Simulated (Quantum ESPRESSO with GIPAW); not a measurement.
## B2O3: from the crystal structure to its NMR spectrum

Aim: the magnetic shielding of every site in B2O3.

Calculated with Quantum ESPRESSO with GIPAW 8.0dev (patched build); DFT, PBEsol, plane-wave PAW (pslibrary 1.0.0 recipes), scalar-relativistic, GIPAW; a patched development version of the program.

**1. Set-up**

It takes space group Cmc2_1 (No. 36, orthorhombic). Conventional cell: a = 7.803 Å, b = 4.613 Å, c = 4.129 Å, α = 90.00°, β = 90.00°, γ = 90.00°. O has 3 B at 1.50 to 1.51 Å nearest. Nearest to O lie 2 B at 1.38 Å. Nearest to B lie 4 O at 1.38 to 1.51 Å. Farther neighbours and most contacts between anions are not listed.

Structure file:

```cif
data_structure
_symmetry_space_group_name_H-M 'P 1'
_symmetry_Int_Tables_number 1
_cell_length_a 4.5323
_cell_length_b 4.5323
_cell_length_c 4.1290
_cell_angle_alpha 90.000
_cell_angle_beta 90.000
_cell_angle_gamma 61.182
_cell_volume 74.31
loop_
_atom_site_label
_atom_site_type_symbol
_atom_site_fract_x
_atom_site_fract_y
_atom_site_fract_z
_atom_site_occupancy
O1 O 0.33904 0.07770 0.41938 1
O2 O 0.66096 0.92230 0.91938 1
O3 O 0.07770 0.33904 0.91938 1
O4 O 0.92230 0.66096 0.41938 1
O5 O 0.24819 0.75181 0.99825 1
O6 O 0.75181 0.24819 0.49825 1
B7 B 0.67537 0.99454 0.56780 1
B8 B 0.32463 0.00546 0.06780 1
B9 B 0.99454 0.67537 0.06780 1
B10 B 0.00546 0.32463 0.56780 1
```

This structure had its atoms relaxed beforehand (DFT, PBEsol, plane-wave PAW (pslibrary 1.0.0 recipes), Quantum ESPRESSO with GIPAW), starting from the database entry, since shieldings follow bond lengths closely.

**2. The SCF step**

GIPAW is a response on top of the ground state, so the wavefunctions come first. Their errors pass straight into the induced current, hence the tight threshold. No empty states are asked for: the response is solved without them. The mesh has a spacing of 0.32 Å⁻¹ at most. The PAW files were made with ld1.x from the pslibrary 1.0.0 recipes, with GIPAW reconstruction switched on.

The input, scf.in:

```
&control
  calculation = 'scf'
  prefix = 'x'
  outdir = './tmp/'
  pseudo_dir = './'
/
&system
  ibrav = 0
  nat = 10
  ntyp = 2
  ecutwfc = 55
  ecutrho = 330
  nbnd = 24
/
&electrons
  conv_thr = 1.0d-10
  mixing_beta = 0.7
  electron_maxstep = 100
/
ATOMIC_SPECIES
  O 15.999 O.pbesol-n-kjpaw_psl.1.0.0-gipaw.UPF
  B 10.810 B.pbesol-n-kjpaw_psl.1.0.0-gipaw.UPF
CELL_PARAMETERS angstrom
  3.90150000 -2.30650000 0.00000000
  3.90150000 2.30650000 0.00000000
  0.00000000 0.00000000 4.12900000
ATOMIC_POSITIONS crystal
  O 0.33904450 0.07769687 0.41937979
  O 0.66095550 0.92230313 0.91937979
  O 0.07769687 0.33904450 0.91937979
  O 0.92230313 0.66095550 0.41937979
  O 0.24818673 0.75181327 -0.00175421
  O 0.75181327 0.24818673 0.49824579
  B 0.67536767 0.99454348 0.56779731
  B 0.32463233 0.00545652 0.06779731
  B 0.99454348 0.67536767 0.06779731
  B 0.00545652 0.32463233 0.56779731
K_POINTS automatic
  5 5 5 0 0 0
```

Launch:

```console
> mpirun -np 4 pw.x -nk 4 -in scf.in > scf.out
```

Log:

```text
using ibrav=0 with symmetry is DISCOURAGED, use correct ibrav instead

     bravais-lattice index     =            0
     lattice parameter (alat)  =       8.5648  a.u.
     unit-cell volume          =     501.4834 (a.u.)^3
     number of atoms/cell      =           10
     number of atomic types    =            2
     number of electrons       =        48.00
     number of Kohn-Sham states=           24
     kinetic-energy cutoff     =      55.0000  Ry
     charge density cutoff     =     330.0000  Ry
     scf convergence threshold =      1.0E-10
     mixing beta               =       0.7000
     number of iterations used =            8  plain     mixing
     Exchange-correlation= SLA-PW-PSX-PSC
                           (   1   4  10   8   0   0   0)
[...]
O                 6.00    15.99900     O ( 1.00)
     B                 3.00    10.81000     B ( 1.00)

      4 Sym. Ops. (no inversion) found ( 2 have fractional translation)
[...]
number of k points=    27
[...]
Dense  grid:    50823 G-vectors     FFT dimensions: (  50,  50,  48)

     Smooth grid:    27655 G-vectors     FFT dimensions: (  45,  45,  40)

     Check: negative core charge=   -0.000005

     Initial potential from superposition of free atoms

     starting charge      47.9989, renormalised to      48.0000
     Starting wfcs are   40 randomized atomic wfcs

     Self-consistent Calculation

     iteration #  1     ecut=    55.00 Ry     beta= 0.70
     Davidson diagonalization with overlap
     ethr =  1.00E-02,  avg # of iterations =  2.0

     total energy              =    -291.82182029 Ry
     estimated scf accuracy    <       1.47360980 Ry

     iteration #  2     ecut=    55.00 Ry     beta= 0.70
     Davidson diagonalization with overlap
     ethr =  3.07E-03,  avg # of iterations =  5.1

     total energy              =    -292.55556906 Ry
     estimated scf accuracy    <       0.41822957 Ry

     iteration #  3     ecut=    55.00 Ry     beta= 0.70
     Davidson diagonalization with overlap
     ethr =  8.71E-04,  avg # of iterations =  3.5

     total energy              =    -292.64857945 Ry
     estimated scf accuracy    <       0.09598158 Ry

[...]
total energy              =    -292.71594923 Ry
[...]
iteration # 37     ecut=    55.00 Ry     beta= 0.70
     Davidson diagonalization with overlap
     ethr =  4.40E-13,  avg # of iterations =  2.0

     total energy              =    -292.71594923 Ry
     estimated scf accuracy    <          1.7E-10 Ry

     iteration # 38     ecut=    55.00 Ry     beta= 0.70
     Davidson diagonalization with overlap
     ethr =  3.57E-13,  avg # of iterations =  3.5

     End of self-consistent calculation
     [one-electron energies left out]

!    total energy              =    -292.71594923 Ry
     total all-electron energy =     -1098.903821 Ry
     estimated scf accuracy    <          2.7E-11 Ry

     The total energy is the sum of the following terms:
     one-electron contribution =     -59.35591398 Ry
     hartree contribution      =      60.82627288 Ry
     xc contribution           =     -56.66447171 Ry
     ewald contribution        =    -162.57494767 Ry
     one-center paw contrib.   =     -74.94688875 Ry

     convergence has been achieved in  38 iterations
[...]
JOB DONE.
```

It took 79 s on 4 MPI ranks of Arm Neoverse V1, shared host; peak memory 0.36 GiB.

It converged in 38 cycles to an estimated accuracy of 3e-11 Ry, on 27 irreducible k-points.

**3. GIPAW: job nmr**

The job finds the current that a weak uniform field induces (applied as a long wave, q_gipaw) and the field that this current makes at each nucleus. On atoms with p or d valence electrons much of the paramagnetic part arises close to the nucleus, where the PAW partial waves rebuild the true states. pawproj makes the reconstruction use the PAW data sets' own projectors.

The input, nmr.in:

```
&inputgipaw
  job = 'nmr'
  prefix = 'x'
  tmp_dir = './tmp/'
  restart_mode = 'from_scratch'
  verbosity = 'low'
  q_gipaw = 0.01
  spline_ps = .true.
  conv_threshold = 1.0d-11
  use_nmr_macroscopic_shape = .false.
  pawproj(1) = .true.
  pawproj(2) = .true.
/
```

Launch:

```console
> mpirun -np 4 gipaw.x -in nmr.in > nmr.out
```

Log:

```text
[banner, memory and clock lines left out]
[a note of our patched build left out]

     Parallelizing q-star over 1 images

     IMPORTANT: XC functional enforced from input :
     Exchange-correlation= PBESOL
                           (   1   4  10   8   0   0   0)
     Any further DFT definition will be discarded
     Please, verify this is what you really want

     Check: negative core charge=   -0.000005
[...]
alpha_pv=     44.1415 eV

     spline_ps is .false., expect some extrapolation errors

     q-space interpolation up to    66.00 Rydberg

     GIPAW job: nmr
     NMR macroscopic correction: no
[...]
Computing the magnetic susceptibility     isolve=0    ethr=  0.1000E-10
     Starting from scratch
     k-point #    1 of    27      pool #  1    cpu time:       0.5
[...]
End of magnetic susceptibility calculation

     f-sum rule (1st term):
           -44.8241         -0.0000          0.0000
            -0.0000        -44.8240          0.0000
             0.0000          0.0000        -44.8372

     f-sum rule (2nd term):
            -0.9745         -0.0000          0.0000
            -0.0000         -0.9747          0.0000
             0.0000          0.0000         -0.9614

     f-sum rule (should be   -45.7959):
           -45.7986         -0.0000          0.0000
            -0.0000        -45.7987          0.0000
             0.0000          0.0000        -45.7986

[... susceptibilities left out ...]
     Contributions to the NMR chemical shifts: -------------------------------

     Macroscopic shape contribution in ppm:                    0.00
             0.0000          0.0000          0.0000
             0.0000          0.0000          0.0000
             0.0000          0.0000          0.0000

     Core contribution in ppm:

     Atom  1  O   pos: (  0.358741 -0.133001  0.382063)  core sigma:         270.50
     Atom  2  O   pos: (  1.362906  0.133001  0.837572)  core sigma:         270.50
     Atom  3  O   pos: (  0.358741  0.133001  0.837572)  core sigma:         270.50
     Atom  4  O   pos: (  1.362906 -0.133001  0.382063)  core sigma:         270.50
     Atom  5  O   pos: (  0.860823  0.256298 -0.001598)  core sigma:         270.50
     Atom  6  O   pos: (  0.860823 -0.256298  0.453911)  core sigma:         270.50
     Atom  7  B   pos: (  1.437498  0.162430  0.517274)  core sigma:         164.77
     Atom  8  B   pos: (  0.284148 -0.162430  0.061765)  core sigma:         164.77
     Atom  9  B   pos: (  1.437498 -0.162430  0.061765)  core sigma:         164.77
     Atom 10  B   pos: (  0.284148  0.162430  0.517274)  core sigma:         164.77

     Bare contribution in ppm:

     Atom  1  O   pos: (  0.358741 -0.133001  0.382063)  bare sigma:          49.84
[...]
Atom  2  O   pos: (  1.362906  0.133001  0.837572)  bare sigma:          49.84
[...]
Atom  3  O   pos: (  0.358741  0.133001  0.837572)  bare sigma:          49.84
[...]
Atom  4  O   pos: (  1.362906 -0.133001  0.382063)  bare sigma:          49.84
[...]
Atom  5  O   pos: (  0.860823  0.256298 -0.001598)  bare sigma:          48.87
[...]
Atom  6  O   pos: (  0.860823 -0.256298  0.453911)  bare sigma:          48.87
[...]
Atom  7  B   pos: (  1.437498  0.162430  0.517274)  bare sigma:         -48.04
[...]
Atom  8  B   pos: (  0.284148 -0.162430  0.061765)  bare sigma:         -48.04
[...]
Atom  9  B   pos: (  1.437498 -0.162430  0.061765)  bare sigma:         -48.04
[...]
Atom 10  B   pos: (  0.284148  0.162430  0.517274)  bare sigma:         -48.04
[...]
Diamagnetic contribution in ppm:

     Atom  1  O   pos: (  0.358741 -0.133001  0.382063)  dia sigma:          18.62
[...]
Atom  2  O   pos: (  1.362906  0.133001  0.837572)  dia sigma:          18.62
[...]
Atom  3  O   pos: (  0.358741  0.133001  0.837572)  dia sigma:          18.62
[...]
Atom  4  O   pos: (  1.362906 -0.133001  0.382063)  dia sigma:          18.62
[...]
Atom  5  O   pos: (  0.860823  0.256298 -0.001598)  dia sigma:          18.68
[...]
Atom  6  O   pos: (  0.860823 -0.256298  0.453911)  dia sigma:          18.68
[...]
Atom  7  B   pos: (  1.437498  0.162430  0.517274)  dia sigma:           2.95
[...]
Atom  8  B   pos: (  0.284148 -0.162430  0.061765)  dia sigma:           2.95
[...]
Atom  9  B   pos: (  1.437498 -0.162430  0.061765)  dia sigma:           2.95
[...]
Atom 10  B   pos: (  0.284148  0.162430  0.517274)  dia sigma:           2.95
[...]
Paramagnetic contribution in ppm:

     Atom  1  O   pos: (  0.358741 -0.133001  0.382063)  para sigma:          50.56
[...]
Atom  2  O   pos: (  1.362906  0.133001  0.837572)  para sigma:          50.56
[...]
Atom  3  O   pos: (  0.358741  0.133001  0.837572)  para sigma:          50.56
[...]
Atom  4  O   pos: (  1.362906 -0.133001  0.382063)  para sigma:          50.56
[...]
Atom  5  O   pos: (  0.860823  0.256298 -0.001598)  para sigma:          44.84
[...]
Atom  6  O   pos: (  0.860823 -0.256298  0.453911)  para sigma:          44.84
[...]
Atom  7  B   pos: (  1.437498  0.162430  0.517274)  para sigma:         -30.35
[...]
Atom  8  B   pos: (  0.284148 -0.162430  0.061765)  para sigma:         -30.35
[...]
Atom  9  B   pos: (  1.437498 -0.162430  0.061765)  para sigma:         -30.35
[...]
Atom 10  B   pos: (  0.284148  0.162430  0.517274)  para sigma:         -30.35
[...]
Paramagnetic US occ-occ contribution in ppm:

     Atom  1  O   pos: (  0.358741 -0.133001  0.382063)  para_oo sigma:          -0.35
[...]
Atom  2  O   pos: (  1.362906  0.133001  0.837572)  para_oo sigma:          -0.35
[...]
Atom  3  O   pos: (  0.358741  0.133001  0.837572)  para_oo sigma:          -0.35
[...]
Atom  4  O   pos: (  1.362906 -0.133001  0.382063)  para_oo sigma:          -0.35
[...]
Atom  5  O   pos: (  0.860823  0.256298 -0.001598)  para_oo sigma:          -0.35
[...]
Atom  6  O   pos: (  0.860823 -0.256298  0.453911)  para_oo sigma:          -0.35
[...]
Atom  7  B   pos: (  1.437498  0.162430  0.517274)  para_oo sigma:          -0.14
[...]
Atom  8  B   pos: (  0.284148 -0.162430  0.061765)  para_oo sigma:          -0.14
[...]
Atom  9  B   pos: (  1.437498 -0.162430  0.061765)  para_oo sigma:          -0.14
[...]
Atom 10  B   pos: (  0.284148  0.162430  0.517274)  para_oo sigma:          -0.14
[...]
Paramagnetic US L_R Q_R contribution in ppm:

     Atom  1  O   pos: (  0.358741 -0.133001  0.382063)  para_lq sigma:        -199.61
[...]
Atom  2  O   pos: (  1.362906  0.133001  0.837572)  para_lq sigma:        -199.61
[...]
Atom  3  O   pos: (  0.358741  0.133001  0.837572)  para_lq sigma:        -199.61
[...]
Atom  4  O   pos: (  1.362906 -0.133001  0.382063)  para_lq sigma:        -199.61
[...]
Atom  5  O   pos: (  0.860823  0.256298 -0.001598)  para_lq sigma:        -199.17
[...]
Atom  6  O   pos: (  0.860823 -0.256298  0.453911)  para_lq sigma:        -199.17
[...]
Atom  7  B   pos: (  1.437498  0.162430  0.517274)  para_lq sigma:          -3.38
[...]
Atom  8  B   pos: (  0.284148 -0.162430  0.061765)  para_lq sigma:          -3.38
[...]
Atom  9  B   pos: (  1.437498 -0.162430  0.061765)  para_lq sigma:          -3.38
[...]
Atom 10  B   pos: (  0.284148  0.162430  0.517274)  para_lq sigma:          -3.38
[...]
Total NMR chemical shifts in ppm: ---------------------------------------
     (adopting the Simpson convention for anisotropy and asymmetry)-----------

     Atom  1  O   pos: (  0.358741 -0.133001  0.382063)  Total sigma:         189.56
           191.6932        -11.6375         -4.5036
            -9.3859        191.8161          2.2282
             4.5912          1.2408        185.1728

     O       1    anisotropy:     19.18    eta:    0.3588
[...]
Atom  2  O   pos: (  1.362906  0.133001  0.837572)  Total sigma:         189.56
[... its tensor is left out ...]
     Atom  3  O   pos: (  0.358741  0.133001  0.837572)  Total sigma:         189.56
[... its tensor is left out ...]
     Atom  4  O   pos: (  1.362906 -0.133001  0.382063)  Total sigma:         189.56
[... its tensor is left out ...]
     Atom  5  O   pos: (  0.860823  0.256298 -0.001598)  Total sigma:         183.37
           164.7185          0.0000          0.0000
             0.0000        192.8425        -10.4211
             0.0000         -1.4721        192.5375

     O       5    anisotropy:    -27.97    eta:    0.6380
[...]
Atom  6  O   pos: (  0.860823 -0.256298  0.453911)  Total sigma:         183.37
[... its tensor is left out ...]
     Atom  7  B   pos: (  1.437498  0.162430  0.517274)  Total sigma:          85.82
            99.2090          8.7296         -4.5472
             2.3329         78.5669         -2.2018
            -1.5731         -1.4970         79.6815

     B       7    anisotropy:     22.99    eta:    0.1861
[...]
Atom  8  B   pos: (  0.284148 -0.162430  0.061765)  Total sigma:          85.82
[... its tensor is left out ...]
     Atom  9  B   pos: (  1.437498 -0.162430  0.061765)  Total sigma:          85.82
[... its tensor is left out ...]
     Atom 10  B   pos: (  0.284148  0.162430  0.517274)  Total sigma:          85.82
[... its tensor is left out ...]
```

Wall time 6.8 min (4 MPI ranks); peak memory 0.32 GiB.

The f-sum rule is met to 0.0028 of 45.8 (0.006 %). Converged shieldings require that this miss be small, but a small miss does not prove them.

From the symmetric part of each tensor, with principal values σ11 ≤ σ22 ≤ σ33: σ_iso is their mean, the span is σ33 − σ11 and the skew 3(σ_iso − σ22)/span. (gipaw.x prints an anisotropy in another convention.)

| site | atom no. | atoms in cell | σ_iso (ppm) | span (ppm) | skew |
| --- | --- | --- | --- | --- | --- |
| O(1) | 1 | 4 | 189.6 | 21.5 | 0.57 |
| O(2) | 5 | 2 | 183.4 | 33.9 | -0.30 |
| B | 7 | 4 | 85.8 | 24.4 | 0.77 |

The macroscopic shape term is switched off. For a spherical sample the valence susceptibility of this run would add about 10 ppm to every site, a rough estimate, since the susceptibility converges slowly and lacks part of the PAW terms. Differences within the crystal don't depend on it, but shieldings of different compounds can't be compared to better than a few ppm without it.

In this run the largest span is that of O(2) (site symmetry m), with principal values 164.7, 186.7 and 198.6 ppm.

11B and 17O also have a quadrupolar coupling here. It is not given: on PAW files the efg job of this gipaw.x leaves out the augmentation charge of neighbouring atoms and can miss by tens of per cent.

**4. NMR parameters by site**

A shielding is counted from the bare nucleus and a shift from a reference compound, with the opposite sign. Here the reference is a mean over several measured solids, with the slope held at one.

To turn shieldings into shifts, lines fitted to measured solids are used. 11B: δ = (95.8 − σ), zero at BF3.Et2O, fitted to 4 measured values, from BN, Ca(BH4)2 and LiBH4, with a scatter of 2.2 ppm r.m.s., with σ taken with the shape term of a sphere (10.4 ppm here). Kinds of site that fitted badly were split off after the misses were seen, so the scatter is that of the points kept.

Covalently bonded atoms count as neighbours within 1.18 times the sum of their radii. Otherwise a cation's neighbours lie within 1.2 times its shortest bond (1.3 for large cations, each anion's radius taken off where they differ), and an anion's are the cations that count it.

| site | atom no. | atoms in cell | surroundings | bonds (Å) | δ_iso (ppm) |
| --- | --- | --- | --- | --- | --- |
| O(1) | 1 | 4 | tricluster; 3 neighbours | 1.50 to 1.51 | - |
| O(2) | 5 | 2 | bridging B-O-B, 138° | 1.381 | - |
| B | 7 | 4 | BO4 | 1.38 to 1.51 | -0.4 |

By surroundings the O shieldings are bridging B-O-B: 183.4; tricluster: 189.6 ppm.

**5. Results**

```
11B shift                        : -0.4 ppm
17O shielding without shape term : 183.4, 189.6 ppm
```

11B has one site (BO4), with isotropic shift -0.4 ppm. No sound run at another cutoff or mesh is at hand, so convergence rests on the f-sum rule and on experience with these files. This build of gipaw.x prints that it is not audited and that its numbers are no references by themselves. It also reports spline_ps as false although the input sets it; why was not traced. pw.x warned of eigenvalues not converged in some cycles of 2 ground-state runs, which then met the threshold.

[Banner, clock, file and message-heading lines were taken out of the pw.x and gipaw.x logs.]

[Logs are printed without paths, hosts, clocks, repeated set-up lines and the standing remarks that a program may print on its own settings, such as how far it seeks lower states.]

[Hosts, paths, dates, database ids (printed as entryN), source tags and the programs' standing remarks are cut or masked in the printed files.]

[Where no reference line passes its bar on scatter, no shift is given, so a measured shift of this compound may stand uncompared.]
